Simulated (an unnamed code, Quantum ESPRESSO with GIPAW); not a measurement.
# BaHCl: NMR parameters from first principles

Wanted: NMR shieldings and quadrupolar couplings for each site of BaHCl.

Main program and level: Quantum ESPRESSO with GIPAW 8.0dev (patched build); DFT, PBEsol, plane-wave PAW (pslibrary 1.0.0 recipes), scalar-relativistic, GIPAW; a patched development version of the program.

## (1) The structure

The structure is tetragonal, space group P4/nmm (No. 129). Conventional cell: a = 4.408 Å, b = 4.408 Å, c = 7.202 Å, α = 90.00°, β = 90.00°, γ = 90.00°. Nearest to Ba lie 4 H at 2.66 Å and 6 Cl at 3.23 to 3.97 Å. Cl has 6 Ba at 3.23 to 3.97 Å and 4 H at 3.31 Å nearest. Nearest to H lie 4 Ba at 2.66 Å. Farther neighbours and most contacts between anions are not listed.

The cell is an entry of the Crystallography Open Database; it need not be the form that is stable at ambient conditions.

This structure had its atoms relaxed beforehand (DFT, PBEsol, plane-wave PAW (pslibrary 1.0.0 recipes), Quantum ESPRESSO with GIPAW), starting from the database entry, since shieldings follow bond lengths closely.

## (2) Self-consistent run

GIPAW is a response on top of the ground state, so the wavefunctions come first. Their errors pass straight into the induced current, hence the tight threshold. No empty states are asked for: the response is solved without them. The mesh has a spacing of 0.30 Å⁻¹ at most. The PAW files were made with ld1.x from the pslibrary 1.0.0 recipes, with GIPAW reconstruction switched on.

scf.in reads:

```
&control
  calculation = 'scf'
  prefix = 'x'
  outdir = './tmp/'
  pseudo_dir = './'
/
&system
  ibrav = 0
  nat = 6
  ntyp = 3
  ecutwfc = 55
  ecutrho = 330
  nbnd = 18
/
&electrons
  conv_thr = 1.0d-10
  mixing_beta = 0.7
  electron_maxstep = 100
/
ATOMIC_SPECIES
  Ba 137.327 Ba.pbesol-spn-kjpaw_psl.1.0.0-gipaw.UPF
  Cl 35.450 Cl.pbesol-n-kjpaw_psl.1.0.0-gipaw.UPF
  H 1.008 H.pbesol-kjpaw_psl.1.0.0-gipaw.UPF
CELL_PARAMETERS angstrom
  4.40800000 0.00000000 0.00000000
  0.00000000 4.40800000 0.00000000
  0.00000000 0.00000000 7.20200000
ATOMIC_POSITIONS crystal
  Ba 0.50000000 0.00000000 0.79200029
  Ba 0.00000000 0.50000000 0.20799971
  Cl 0.50000000 0.00000000 0.34378977
  Cl 0.00000000 0.50000000 0.65621023
  H 0.50000000 0.50000000 0.00000000
  H 0.00000000 0.00000000 0.00000000
K_POINTS automatic
  5 5 3 0 0 0
```

Run with:

```sh
> mpirun -np 4 pw.x -nk 4 -in scf.in > scf.out
```

The log of the run:

```text
[...]
as large as its charge; the limit is 4.5
     Functions over the limit replaced by smooth ones with the moment of the charge, as mend_augmentation asks: 4
     This moves results (see INPUT_PW). Waves and levels in the save fit builds from 8.0dev_s219 on
     using ibrav=0 with symmetry is DISCOURAGED, use correct ibrav instead

     bravais-lattice index     =            0
     lattice parameter (alat)  =       8.3299  a.u.
     unit-cell volume          =     944.3498 (a.u.)^3
     number of atoms/cell      =            6
     number of atomic types    =            3
     number of electrons       =        36.00
     number of Kohn-Sham states=           18
     kinetic-energy cutoff     =      55.0000  Ry
     charge density cutoff     =     330.0000  Ry
     scf convergence threshold =      1.0E-10
     mixing beta               =       0.7000
     number of iterations used =            8  plain     mixing
     Exchange-correlation= SLA-PW-PSX-PSC
                           (   1   4  10   8   0   0   0)
[...]
Ba               10.00   137.32700     Ba( 1.00)
     Cl                7.00    35.45000     Cl( 1.00)
     H                 1.00     1.00800     H ( 1.00)

     16 Sym. Ops., with inversion, found ( 8 have fractional translation)
[...]
number of k points=    12
[...]
Dense  grid:    95483 G-vectors     FFT dimensions: (  50,  50,  80)

     Smooth grid:    52129 G-vectors     FFT dimensions: (  40,  40,  72)

     Initial potential from superposition of free atoms

     starting charge      35.9686, renormalised to      36.0000
     Starting wfcs are   20 randomized atomic wfcs

     Self-consistent Calculation

     iteration #  1     ecut=    55.00 Ry     beta= 0.70
     Davidson diagonalization with overlap
     ethr =  1.00E-02,  avg # of iterations =  2.0

     Threshold (ethr) on eigenvalues was too large:
     Diagonalizing with lowered threshold

     Davidson diagonalization with overlap
     ethr =  8.42E-04,  avg # of iterations =  1.8

     total energy              =   -1018.21932461 Ry
     estimated scf accuracy    <       0.28635676 Ry

     iteration #  2     ecut=    55.00 Ry     beta= 0.70
     Davidson diagonalization with overlap
     ethr =  7.95E-04,  avg # of iterations =  3.3

     total energy              =   -1018.28769472 Ry
     estimated scf accuracy    <       0.06545711 Ry

     iteration #  3     ecut=    55.00 Ry     beta= 0.70
[...]
total energy              =   -1018.30430936 Ry
     estimated scf accuracy    <       0.00405061 Ry

[...]
total energy              =   -1018.30531143 Ry
[...]
iteration # 12     ecut=    55.00 Ry     beta= 0.70
     Davidson diagonalization with overlap
     ethr =  2.95E-12,  avg # of iterations =  3.0

     total energy              =   -1018.30531143 Ry
     estimated scf accuracy    <          3.7E-10 Ry

     iteration # 13     ecut=    55.00 Ry     beta= 0.70
     Davidson diagonalization with overlap
     ethr =  1.03E-12,  avg # of iterations =  2.0

     End of self-consistent calculation
     [one-electron energies left out]

!    total energy              =   -1018.30531143 Ry
     total all-electron energy =    -34376.016966 Ry
     estimated scf accuracy    <          6.3E-11 Ry

     The total energy is the sum of the following terms:
     one-electron contribution =     -11.38581415 Ry
     hartree contribution      =      22.54668674 Ry
     xc contribution           =     -63.25795824 Ry
     ewald contribution        =    -140.72943601 Ry
     one-center paw contrib.   =    -825.47878977 Ry

     convergence has been achieved in  13 iterations
[...]
JOB DONE.
```

Run time: 28 s. Hardware: 4 MPI ranks of Arm Neoverse V1, shared host; peak memory 0.75 GiB.

It converged in 13 cycles to an estimated accuracy of 6e-11 Ry, on 12 irreducible k-points.

## (3) Magnetic response

The job finds the current that a weak uniform field induces (applied as a long wave, q_gipaw) and the field that this current makes at each nucleus. On atoms with p or d valence electrons much of the paramagnetic part arises close to the nucleus, where the PAW partial waves rebuild the true states. pawproj makes the reconstruction use the PAW data sets' own projectors.

nmr.in reads:

```
&inputgipaw
  job = 'nmr'
  prefix = 'x'
  tmp_dir = './tmp/'
  restart_mode = 'from_scratch'
  verbosity = 'low'
  q_gipaw = 0.01
  spline_ps = .true.
  conv_threshold = 1.0d-11
  use_nmr_macroscopic_shape = .false.
  pawproj(1) = .true.
  pawproj(2) = .true.
  pawproj(3) = .true.
/
```

Run with:

```sh
> mpirun -np 4 gipaw.x -in nmr.in > nmr.out
```

The log of the run:

```text
[banner, memory and clock lines left out]
[a note of our patched build left out]

     Parallelizing q-star over 1 images

     IMPORTANT: XC functional enforced from input :
     Exchange-correlation= PBESOL
                           (   1   4  10   8   0   0   0)
     Any further DFT definition will be discarded
     Please, verify this is what you really want

     In Ba.pbesol-spn-kjpaw_psl.1.0.0-gipaw.UPF the largest augmentation function (projectors 4 and 5, L = 2) is 20.3 times
     as large as its charge; the limit is 4.5
     Functions over the limit replaced by smooth ones with the moment of the charge, as in the saved run: 4

[...]
projs nearly linearly dependent: l=0  n1,n2= 1, 2  s=  0.99040722
[...]
projs nearly linearly dependent: l=0  n1,n2= 1, 2  s=  0.99970544
[...]
alpha_pv=     51.4200 eV

     spline_ps is .false., expect some extrapolation errors

     q-space interpolation up to    66.00 Rydberg

     GIPAW job: nmr
     NMR macroscopic correction: no
[...]
Computing the magnetic susceptibility     isolve=0    ethr=  0.1000E-10
     Starting from scratch
     k-point #    1 of    12      pool #  1    cpu time:       1.7
[...]
End of magnetic susceptibility calculation

     f-sum rule (1st term):
           -42.8256          0.0000          0.0000
             0.0000        -42.8256          0.0000
             0.0000          0.0000        -42.8249

     f-sum rule (2nd term):
             0.2924          0.0000          0.0000
             0.0000          0.2924          0.0000
             0.0000          0.0000          0.2896

     f-sum rule (should be   -42.5341):
           -42.5332          0.0000          0.0000
             0.0000        -42.5332          0.0000
             0.0000          0.0000        -42.5353

[... susceptibilities left out ...]
     Contributions to the NMR chemical shifts: -------------------------------

     Macroscopic shape contribution in ppm:                    0.00
             0.0000          0.0000          0.0000
             0.0000          0.0000          0.0000
             0.0000          0.0000          0.0000

     Core contribution in ppm:

     Atom  1  Ba  pos: (  0.500000  0.000000  1.294008)  core sigma:        6128.20
     Atom  2  Ba  pos: (  0.000000  0.500000  0.339840)  core sigma:        6128.20
     Atom  3  Cl  pos: (  0.500000  0.000000  0.561700)  core sigma:        1049.87
     Atom  4  Cl  pos: (  0.000000  0.500000  1.072147)  core sigma:        1049.87
     Atom  5  H   pos: (  0.500000  0.500000  0.000000)  core sigma:           0.00
     Atom  6  H   pos: (  0.000000  0.000000  0.000000)  core sigma:           0.00

     Bare contribution in ppm:

     Atom  1  Ba  pos: (  0.500000  0.000000  1.294008)  bare sigma:          90.30
[...]
Atom  2  Ba  pos: (  0.000000  0.500000  0.339840)  bare sigma:          90.30
[...]
Atom  3  Cl  pos: (  0.500000  0.000000  0.561700)  bare sigma:          66.75
[...]
Atom  4  Cl  pos: (  0.000000  0.500000  1.072147)  bare sigma:          66.75
[...]
Atom  5  H   pos: (  0.500000  0.500000  0.000000)  bare sigma:          15.63
[...]
Atom  6  H   pos: (  0.000000  0.000000  0.000000)  bare sigma:          15.63
[...]
Diamagnetic contribution in ppm:

     Atom  1  Ba  pos: (  0.500000  0.000000  1.294008)  dia sigma:         -38.38
[...]
Atom  2  Ba  pos: (  0.000000  0.500000  0.339840)  dia sigma:         -38.38
[...]
Atom  3  Cl  pos: (  0.500000  0.000000  0.561700)  dia sigma:          -7.98
[...]
Atom  4  Cl  pos: (  0.000000  0.500000  1.072147)  dia sigma:          -7.98
[...]
Atom  5  H   pos: (  0.500000  0.500000  0.000000)  dia sigma:           0.91
[...]
Atom  6  H   pos: (  0.000000  0.000000  0.000000)  dia sigma:           0.91
[...]
Paramagnetic contribution in ppm:

     Atom  1  Ba  pos: (  0.500000  0.000000  1.294008)  para sigma:       -3941.59
[...]
Atom  2  Ba  pos: (  0.000000  0.500000  0.339840)  para sigma:       -3941.59
[...]
Atom  3  Cl  pos: (  0.500000  0.000000  0.561700)  para sigma:        -508.44
[...]
Atom  4  Cl  pos: (  0.000000  0.500000  1.072147)  para sigma:        -508.44
[...]
Atom  5  H   pos: (  0.500000  0.500000  0.000000)  para sigma:           0.00
[...]
Atom  6  H   pos: (  0.000000  0.000000  0.000000)  para sigma:           0.00
[...]
Paramagnetic US occ-occ contribution in ppm:

     Atom  1  Ba  pos: (  0.500000  0.000000  1.294008)  para_oo sigma:          -1.30
[...]
Atom  2  Ba  pos: (  0.000000  0.500000  0.339840)  para_oo sigma:          -1.30
[...]
Atom  3  Cl  pos: (  0.500000  0.000000  0.561700)  para_oo sigma:           1.07
[...]
Atom  4  Cl  pos: (  0.000000  0.500000  1.072147)  para_oo sigma:           1.07
[...]
Atom  5  H   pos: (  0.500000  0.500000  0.000000)  para_oo sigma:           0.00
[...]
Atom  6  H   pos: (  0.000000  0.000000  0.000000)  para_oo sigma:           0.00
[...]
Paramagnetic US L_R Q_R contribution in ppm:

     Atom  1  Ba  pos: (  0.500000  0.000000  1.294008)  para_lq sigma:        2483.42
[...]
Atom  2  Ba  pos: (  0.000000  0.500000  0.339840)  para_lq sigma:        2483.42
[...]
Atom  3  Cl  pos: (  0.500000  0.000000  0.561700)  para_lq sigma:         163.16
[...]
Atom  4  Cl  pos: (  0.000000  0.500000  1.072147)  para_lq sigma:         163.16
[...]
Atom  5  H   pos: (  0.500000  0.500000  0.000000)  para_lq sigma:           0.00
[...]
Atom  6  H   pos: (  0.000000  0.000000  0.000000)  para_lq sigma:           0.00
[...]
Total NMR chemical shifts in ppm: ---------------------------------------
     (adopting the Simpson convention for anisotropy and asymmetry)-----------

     Atom  1  Ba  pos: (  0.500000  0.000000  1.294008)  Total sigma:        4720.65
          4740.4244          0.0000          0.0000
             0.0000       4740.4244          0.0000
             0.0000         -0.0000       4681.0887

     Ba      1    anisotropy:    -59.34    eta:    0.0000
[...]
Atom  2  Ba  pos: (  0.000000  0.500000  0.339840)  Total sigma:        4720.65
[... its tensor is left out ...]
     Atom  3  Cl  pos: (  0.500000  0.000000  0.561700)  Total sigma:         764.43
           801.5385          0.0000          0.0000
             0.0000        801.5385          0.0000
            -0.0000         -0.0000        690.2254

     Cl      3    anisotropy:   -111.31    eta:    0.0000
[...]
Atom  4  Cl  pos: (  0.000000  0.500000  1.072147)  Total sigma:         764.43
[... its tensor is left out ...]
     Atom  5  H   pos: (  0.500000  0.500000  0.000000)  Total sigma:          16.54
            15.1813          0.0000         -0.0000
            -0.0000         15.1813          0.0000
            -0.0000         -0.0000         19.2454

     H       5    anisotropy:      4.06    eta:    0.0000
[...]
Atom  6  H   pos: (  0.000000  0.000000  0.000000)  Total sigma:          16.54
[... its tensor is left out ...]
```

It took 2.9 min on 4 MPI ranks; peak memory 0.53 GiB.

The f-sum rule is met to 0.0012 of 42.5 (0.003 %). Converged shieldings require that this miss be small, but a small miss does not prove them. This build smooths some augmentation functions of the files as it reads them, which, it says, moves results; by how much was not measured here.

From the symmetric part of each tensor, with principal values σ11 ≤ σ22 ≤ σ33: σ_iso is their mean, the span is σ33 − σ11 and the skew 3(σ_iso − σ22)/span. (gipaw.x prints an anisotropy in another convention.)

| site | atom no. | atoms in cell | σ_iso (ppm) | span (ppm) | skew |
| --- | --- | --- | --- | --- | --- |
| Ba | 1 | 2 | 4721 | 59 | -1.00 |
| Cl | 3 | 2 | 764.4 | 111.3 | -1.00 |
| H | 5 | 2 | 16.54 | 4.06 | 1.00 |

The macroscopic shape term is switched off. For a spherical sample the valence susceptibility of this run would add about 8 ppm to every site, a rough estimate, since the susceptibility converges slowly and lacks part of the PAW terms. Differences within the crystal don't depend on it, but shieldings of different compounds can't be compared to better than a few ppm without it.

An axis of order three or more runs through Ba, Cl and H, so two principal values coincide and the skew is ±1. In this run the largest span is that of Cl (site symmetry 4mm), with principal values 690.2, 801.5 and 801.5 ppm.

[end of part 1 of 2]

[Banner, clock, file and message-heading lines were taken out of the pw.x and gipaw.x logs.]

[Logs are printed without paths, hosts, clocks, repeated set-up lines and the standing remarks that a program may print on its own settings, such as how far it seeks lower states.]

[Hosts, paths, dates, database ids (printed as entryN), source tags and the programs' standing remarks are cut or masked in the printed files.]

[Where no reference line passes its bar on scatter, no shift is given, so a measured shift of this compound may stand uncompared.]
